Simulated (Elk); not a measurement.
**Bands of BaFeO3 in the lowest magnetic state tried**

Wanted: the exchange-split electronic structure of BaFeO3.

Main program and level: Elk 11.2.3 (patched build); PBE; all-electron APW+lo, Dirac cores, scalar-relativistic bands.

The database entry behind the starting cell differs from later determinations by our own check (an axis about 1.3 % long against later determinations), so it need not match the best structure at ambient conditions.

## 1. Starting point

The structure is cubic, space group Pm-3m (No. 221). The conventional cell has a = 4.020 Å, b = 4.020 Å, c = 4.020 Å, α = 90.00°, β = 90.00°, γ = 90.00°. Nearest to Ba lie 12 O at 2.84 Å. Fe has 6 O at 2.01 Å nearest. O has 2 Fe at 2.01 Å and 4 Ba at 2.84 Å nearest. Farther neighbours and most contacts between anions are not listed.

## 2. Ground-state run

Bands and densities of states are read from a converged potential, so the magnetic state comes first.

This is the lowest of the starts that converged (ferro +).

The last three numbers of an atom's line are a seed field in its sphere. It points against the wanted moment and shrinks by the factor reducebf each loop.

elk.in

```
tasks
  0
  33
  73

xctype
  20

reducebf
  0.6

epsengy
  1e-05

maxscl
  100

rgkmax
  7.0

nempty
  12

swidth
  0.003

lmaxi
  3

spinpol
  .true.

sppath
  './'

avec
  7.59669902100 0.00000000000 0.00000000000
  0.00000000000 7.59669902100 0.00000000000
  0.00000000000 0.00000000000 7.59669902100

atoms
  3
  'Ba.in'
  1
  0.0000000000 0.0000000000 0.0000000000   0.000000 0.000000 0.000000
  'Fe.in'
  1
  0.5000000000 0.5000000000 0.5000000000   0.000000 0.000000 -0.300000
  'O.in'
  3
  0.5000000000 0.5000000000 0.0000000000   0.000000 0.000000 0.000000
  0.0000000000 0.5000000000 0.5000000000   0.000000 0.000000 0.000000
  0.5000000000 0.0000000000 0.5000000000   0.000000 0.000000 0.000000

ngridk
  6 6 6

plot3d
  0 0 0
  1 0 0
  0 1 0
  0 0 1
  21 21 21
```

Started as:

```bash
$ OMP_NUM_THREADS=4 elk
```

Numbers of over 12 decimals in the logs are rounded to 6 here.

Log:

```text
┌─────────────────────────┐
│ Elk code version 11.2.3 │
└─────────────────────────┘

All units are atomic (Hartree, Bohr, etc.)

┌─────────────────────────────────────────────────┐
│ Ground-state run starting from atomic densities │
└─────────────────────────────────────────────────┘

Lattice vectors :
   7.596699021       0.000000000       0.000000000
   0.000000000       7.596699021       0.000000000
   0.000000000       0.000000000       7.596699021

Species : 1 (Ba)
 parameters loaded from : Ba.in
 name : barium
 nuclear charge    :   -56.00000000
 electronic charge :    56.00000000
 atomic mass :    250331.8071
 muffin-tin radius :    2.800000000
 number of radial points in muffin-tin :   1393
 inner part over the whole radius :   0.9950032293E-02
 number on inner part of muffin-tin    :    996
 approximate nuclear radius :   0.9171481901E-04
 number of mesh points to nuclear radius :    504
 atomic positions (lattice), magnetic fields (Cartesian) :
  1 :   0.00000000  0.00000000  0.00000000    0.00000000  0.00000000  0.00000000

Species : 2 (Fe)
 parameters loaded from : Fe.in
 name : iron
 nuclear charge    :   -26.00000000
 electronic charge :    26.00000000
 atomic mass :    101799.2075
 muffin-tin radius :    2.141914006
 number of radial points in muffin-tin :    993
 inner part over the whole radius :   0.9919286542E-02
 number on inner part of muffin-tin    :    698
 approximate nuclear radius :   0.7160107270E-04
 number of mesh points to nuclear radius :    334
 atomic positions (lattice), magnetic fields (Cartesian) :
  1 :   0.50000000  0.50000000  0.50000000    0.00000000  0.00000000 -0.30000000

Species : 3 (O)
 parameters loaded from : O.in
 name : oxygen
 nuclear charge    :   -8.000000000
 electronic charge :    8.000000000
 atomic mass :    29165.12205
 muffin-tin radius :    1.606435505
 number of radial points in muffin-tin :    593
 inner part over the whole radius :   0.9821042156E-02
 number on inner part of muffin-tin    :    406
 approximate nuclear radius :   0.5115538663E-04
 number of mesh points to nuclear radius :    174
 atomic positions (lattice), magnetic fields (Cartesian) :
  1 :   0.50000000  0.50000000  0.00000000    0.00000000  0.00000000  0.00000000
  2 :   0.00000000  0.50000000  0.50000000    0.00000000  0.00000000  0.00000000
  3 :   0.50000000  0.00000000  0.50000000    0.00000000  0.00000000  0.00000000

Total number of atoms per unit cell :    5
Total muffin-tin volume :    185.2095994
 ratio of muffin-tin to unit cell volume :   0.4224630518

Spin treatment :
 spin-polarised
 global magnetic field (Cartesian) :    0.000000000       0.000000000       0.000000000
 collinear magnetisation in z-direction

Number of Bravais lattice symmetries :   48
Number of crystal symmetries         :   48
Crystal has inversion symmetry
Real symmetric eigensolver will be used

k-point grid :      6     6     6
k-point offset :    0.000000000       0.000000000       0.000000000
k-point set is reduced with full crystal symmetry group
Total number of k-points :       20

Muffin-tin radius times maximum |G+k| :    7.000000000
 using average radius
Maximum |G+k| for APW functions       :    3.585617181
Maximum (1/2)|G+k|²                   :    6.428325284
Maximum |G| for potential and density :    12.00000000
Constant for pseudocharge density :    8
 order of it for each species :   15  15  15
 order of it for pair densities of each species (exact exchange by exxq0 0: 15) :   15  12   5
Radial integration step length :    1

G-vector grid sizes :     30    30    30
Number of G-vectors :    12893

Maximum angular momentum used for
 APW functions            :    8
 outer part of muffin-tin :    6
 inner part of muffin-tin :    3

Number of empty states         :     60
Total number of valence states :    176
Total number of core states    :     52

Third-order local-orbitals added for an l without core states : T
Total number of local-orbitals :     65

Exchange-correlation functional :     20     0     0
 Perdew-Burke-Ernzerhof, Phys. Rev. Lett. 77, 3865 (1996)
 gradient requirement :    1
 generalised gradient approximation (GGA)

Smearing type :    3
 Fermi-Dirac
Smearing width :   0.3000000000E-02
Effective electronic temperature (K) :    947.3250744

Mixing type :    3
 Broyden mixing, J. Phys. A: Math. Gen. 17, L317 (1984)

Kohn-Sham potential initialised from atomic data

┌──────────────────────────────┐
│ Self-consistent loop started │
└──────────────────────────────┘

┌─────────────────┐
│ Loop number : 1 │
└─────────────────┘

Energies :
 Fermi                       :     0.142541
 sum of occupied eigenvalues :     -5867.5843050207
 electron kinetic            :      10197.286118541
 core electron kinetic       :      9748.5345756472
 Coulomb                     :     -19556.095677615
 Coulomb potential           :     -15703.211872753
 nuclear-nuclear             :     -1027.0915150280
 electron-nuclear            :     -21375.637081662
 Hartree                     :      2846.6329190748
 Madelung                    :     -11704.489741239
 xc potential                :     -361.47023246570
 xc effective B-field        :    -0.284030
 external B-field            :      0.000000
 exchange                    :     -274.71640771727
 correlation                 :     -5.050162
 electron entropic           :    -0.71378597803610E-03
 total energy                :     -9638.5768422716
 (external B-field energy excluded from total)

Density of states at Fermi energy :    22.56501933
 (states/Hartree/unit cell)

Estimated indirect band gap :   0.7183082882E-02
 from k-point 16 to k-point 4
Estimated direct band gap   :   0.1134666373E-01
 at k-point 3

Charges :
 core                        :    52.00000000
 valence                     :    54.00000000
 interstitial                :    6.612128052
 muffin-tins (core leakage)
  species : 1 (Ba)
   atom 1                    :    53.61484325     (  0.5191472809E-05)
  species : 2 (Fe)
   atom 1                    :    22.87541659     ( -0.2192826773E-06)
  species : 3 (O)
   atom 1                    :    7.632537370     ( -0.1720431793E-06)
   atom 2                    :    7.632537370     ( -0.1720431793E-06)
   atom 3                    :    7.632537370     ( -0.1720431793E-06)
 total in muffin-tins        :    99.38787195
 total calculated charge     :    105.9995387
 total charge                :    106.0000000
 error                       :   0.4612710142E-03

Moments :
 interstitial                :   0.2184976927
 muffin-tins
  species : 1 (Ba)
   atom 1                    :   0.7934733766E-02
  species : 2 (Fe)
   atom 1                    :    3.596634067
  species : 3 (O)
   atom 1                    :   0.5172850947E-01
   atom 2                    :   0.5172850947E-01
   atom 3                    :   0.5172850947E-01
 total in muffin-tins        :    3.759754330
 total moment                :    3.978252022

[... earlier loops left out ...]

┌──────────────────┐
│ Loop number : 21 │
└──────────────────┘

Energies :
 Fermi                       :     0.243822
 sum of occupied eigenvalues :     -5853.5332758496
 electron kinetic            :      10203.406852138
 core electron kinetic       :      9748.0547367154
 Coulomb                     :     -19561.564594513
 Coulomb potential           :     -15692.338957934
 nuclear-nuclear             :     -1027.0915150280
 electron-nuclear            :     -21397.113664542
 Hartree                     :      2862.6405850568
 Madelung                    :     -11715.395115546
 xc potential                :     -364.38368526426
 xc effective B-field        :    -0.217485
 external B-field            :      0.000000
 exchange                    :     -274.81706802527
 correlation                 :     -5.077900
 electron entropic           :    -0.10585300546818E-02
 total energy                :     -9638.0537685273
 (external B-field energy excluded from total)

Density of states at Fermi energy :    34.52991220
 (states/Hartree/unit cell)

Estimated indirect band gap :   0.1150378758E-01
 from k-point 4 to k-point 7
Estimated direct band gap   :   0.1600683976E-01
 at k-point 5

Charges :
 core                        :    52.00000000
 valence                     :    54.00000000
 interstitial                :    6.799056015
 muffin-tins (core leakage)
  species : 1 (Ba)
   atom 1                    :    53.76126364     (  0.5076048026E-05)
  species : 2 (Fe)
   atom 1                    :    24.15550504     ( -0.2192831872E-06)
  species : 3 (O)
   atom 1                    :    7.094725102     ( -0.1695633687E-06)
   atom 2                    :    7.094725102     ( -0.1695633687E-06)
   atom 3                    :    7.094725102     ( -0.1695633687E-06)
 total in muffin-tins        :    99.20094399
 total calculated charge     :    105.9996863
 total charge                :    106.0000000
 error                       :   0.3136887909E-03

Moments :
 interstitial                :   0.1573642879
 muffin-tins
  species : 1 (Ba)
   atom 1                    :   0.1626825873E-01
  species : 2 (Fe)
   atom 1                    :    3.162895707
  species : 3 (O)
   atom 1                    :   0.1713403423
   atom 2                    :   0.1713403423
   atom 3                    :   0.1713403423
 total in muffin-tins        :    3.693184992
 total moment                :    3.850549280

┌──────────────────────────────┐
│ Self-consistent loop stopped │
└──────────────────────────────┘

Wrote STATE.OUT
```

The job ended after 2.1 min (4 threads of Arm Neoverse V2, shared host; peak memory 0.5 GiB).

Spin moment in the muffin-tin sphere by atom:

```csv
atom,spin moment in the muffin-tin sphere (μB)
Ba1,0.02
Fe2,3.16
O3,0.17
O4,0.17
O5,0.17
```

This step gave:

```yaml
density_of_states_at_the_fermi_level: 1.269 states/eV/cell
moment_between_the_spheres: 0.1574 μB
magnetization: 3.851 μB
final_state: ferromagnetic
```

## 3. Levels along a path and on the mesh

The potential is kept. Point names follow a standard table for this cell's lattice and can differ from other conventions. The density of states is interpolated from the levels on the mesh (so its value at the Fermi level can differ from the smeared one of the ground-state run), and the bands are solved anew along a path of special points.

elk.in: that of step 2 with these lines changed.

```diff
@@ -1,5 +1,5 @@
 tasks
-  0
-  33
-  73
+  10
+  20
+  15
 
@@ -47,3 +47,3 @@
   1
-  0.5000000000 0.5000000000 0.5000000000   0.000000 0.000000 -0.300000
+  0.5000000000 0.5000000000 0.5000000000   0.000000 0.000000 -0.000300
   'O.in'
@@ -57,7 +57,14 @@
 
-plot3d
-  0 0 0
-  1 0 0
-  0 1 0
-  0 0 1
-  21 21 21
+wplot
+  300 60 1
+  -0.35000 0.25000
+
+plot1d
+  7 84
+  0.00000000 0.00000000 0.00000000
+  0.00000000 0.50000000 0.00000000
+  0.50000000 0.50000000 0.00000000
+  0.00000000 0.00000000 0.00000000
+  0.50000000 0.50000000 0.50000000
+  0.00000000 0.50000000 0.00000000
+  0.50000000 0.50000000 0.50000000
```

Started as:

```bash
$ OMP_NUM_THREADS=4 elk
```

Log:

```text
┌─────────────────────────────────┐
│ Elk code version 11.2.3 started │
└─────────────────────────────────┘

Info(readinput): the functional depends on the density's gradient
 muffin-tin radial points multiplied by    2.00000
 (not where nrmtscf is given)

┌───────────────────┐
│ Current task : 10 │
└───────────────────┘
Info(checkmt): changed muffin-tin radius of species 2 (Fe) from   2.4000 to   2.1419
Info(checkmt): changed muffin-tin radius of species 3 (O) from   1.8000 to   1.6064

Info(writedos):
 Total density of states written to TDOS.OUT

 Partial density of states written to PDOS_Sss_Aaaaa.OUT
 for all species and atoms

 Spin-quantisation axis :    0.000000000       0.000000000       1.000000000

 Eigenvalues of a random matrix symmetrised with the site
 symmetries in the Yₗₘ basis written to ELMIREP.OUT for all
 species and atoms. Degenerate eigenvalues correspond to
 irreducible representations of each site symmetry group

 Interstitial density of states written to IDOS.OUT

 Fermi energy is at zero in plots

 DOS units are states/Hartree/unit cell

┌───────────────────┐
│ Current task : 20 │
└───────────────────┘

Info(bandstr):
 Band structure plot written to BAND.OUT

 Fermi energy is at zero in plot

 Vertex location lines written to BANDLINES.OUT

┌───────────────────┐
│ Current task : 15 │
└───────────────────┘

Info(writelsj):
 muffin-tin L, S and J expectation values written to LSJ.OUT

┌──────────────────┐
│ Elk code stopped │
└──────────────────┘
```

Elapsed: 76 s, on 4 threads; peak memory 0.83 GiB.

Electronic bands along the path, in eV, zero at the Fermi level; # counts the bands kept:

```csv
point,up #10,up #12,up #13,up #14,down #9,down #10,down #11,down #12
Γ,-1.64,-0.74,-0.74,-0.74,-0.43,-0.21,-0.21,-0.21
0.55 of the way,-1.48,-0.81,-0.81,-0.39,-0.90,-0.19,0.60,0.76
X,-1.41,-0.78,-0.78,-0.01,-1.12,-0.17,0.60,1.17
0.55 of the way,-1.29,-1.05,-0.82,1.30,-0.62,0.69,1.11,1.13
M,-1.39,-1.21,-0.66,2.07,-0.23,1.08,1.08,1.23
halfway,-1.37,-1.26,-0.94,0.58,-0.71,0.62,0.66,0.76
Γ,-1.64,-0.74,-0.74,-0.74,-0.43,-0.21,-0.21,-0.21
halfway,-1.18,-1.16,0.51,0.51,-0.75,0.80,0.90,0.90
R,-0.62,-0.62,2.08,2.08,-0.19,1.52,1.52,1.52
halfway,-1.19,-0.72,0.42,1.34,-0.67,0.95,1.18,1.25
X,-1.41,-0.78,-0.78,-0.01,-1.12,-0.17,0.60,1.17
0.47 of the way,-1.25,-0.73,0.25,1.25,-0.75,0.88,1.15,1.24
R,-0.62,-0.62,2.08,2.08,-0.19,1.52,1.52,1.52
```

The density of states has structure finer than the step of the table below, so its rows give means over 0.5 eV, whole bins alone (the curve runs from -9.52 to 6.75 eV). Peaks (eV: height): up -5.44: 2.27, -4.19: 6.39, -1.36: 6.55; down -3.65: 4.33, -2.61: 4.30, -1.09: 4.59, 1.09: 5.78; Ba1 p up -4.19: 0.226, -1.36: 0.103; Ba1 p down -3.54: 0.0584, -2.61: 0.272, -1.03: 0.101; Fe2 d up -5.44: 1.03, -4.19: 3.69, -3.54: 1.18, -1.31: 1.50.

Table of density of states by energy, zero at the Fermi level; means over each step; 7 of 8 lines; values in states/eV/cell:

```csv
energy (eV),up,down,Ba1 p up,Ba1 p down,Fe2 d up,Fe2 d down,O3 p up
-6.5,6.4e-4,0,0,0,2.2e-5,0,9.5e-5
-6.0,0.673,0.0186,6.6e-4,0,0.169,1.3e-4,0.0907
-5.5,1.80,0.387,0.00642,1.1e-4,0.726,0.0184,0.214
-5.0,1.38,0.956,0.0141,0.00129,0.599,0.100,0.146
-4.5,3.12,0.587,0.0721,0.00450,1.45,0.0981,0.293
-4.0,3.67,2.21,0.0923,0.0181,2.00,0.557,0.278
-3.5,1.33,2.55,0.00668,0.0462,0.685,0.279,0.120
-3.0,0.0243,0.901,1.7e-5,0.0269,0.00416,0.146,0.00420
-2.5,0.400,2.69,0.00139,0.132,0.204,0.551,0.0374
-2.0,2.34,1.42,0.0341,0.0252,0.508,0.196,0.381
-1.5,4.93,1.25,0.0820,0.0159,0.988,0.0974,0.874
-1.0,4.41,3.61,0.0901,0.0801,0.888,0.174,0.831
-0.5,1.30,1.38,0.0143,0.0124,0.239,0.0265,0.264
0.0,0.628,0.369,0.00222,4.2e-4,0.230,0.246,0.0958
0.5,0.598,1.45,8.5e-4,0.00336,0.247,1.05,0.0856
1.0,0.560,4.23,2.7e-4,0.0143,0.236,3.10,0.0831
1.5,0.629,1.46,6.0e-5,0.00658,0.269,1.07,0.0956
2.0,0.206,0.580,0,1.4e-4,0.0887,0.404,0.0343
2.5,0,0.648,0,1.6e-4,0,0.428,0
3.0,0,0.639,0,6.5e-5,0,0.405,0
3.5,0,0.594,0,0,0,0.366,0
4.0,0,0.0780,0,0,0,0.0475,0
4.5,0,0,0,0,0,0,0
5.0,0.00606,0.00272,0,0,0,0,2.6e-5
5.5,0.111,0.0836,3.0e-4,1.9e-4,4.9e-5,8.3e-5,0.00124
6.0,0.246,0.219,9.6e-4,8.1e-4,2.8e-4,5.1e-4,0.00439
```

## 4. What came out

| Property | Result |
| --- | --- |
| state | ferromagnetic |
| largest moment | 3.16 μB |

What this shows: Right at the Fermi level (the table gives means over its steps) the density of states is 0.59 states/eV a cell for spin up and 0.28 for spin down. Within the window shown, the centres of the Fe2 d states of the two spins lie 3.3 eV apart, a rough measure of the splitting of the spins. The state is the lowest of the starts that converged; no opposed start was among them. These are Kohn–Sham levels without spin–orbit coupling. With a GGA and lmaxo under 10 this build's totals carry angular errors that reach some ten meV an atom in oxides, so smaller differences are in doubt.

[Logs and program files are shortened in this print: banners, set-up blocks, solver, clock and traceback lines can be left out without a mark of their own.]

[Logs are printed without paths, hosts, clocks, repeated set-up lines and the standing remarks that a program may print on its own settings, such as how far it seeks lower states.]

[Hosts, paths, dates, database ids (printed as entryN), source tags and the programs' standing remarks are cut or masked in the printed files.]

[Where a cell is said to come from a database of computed structures, the database is the Materials Project.]
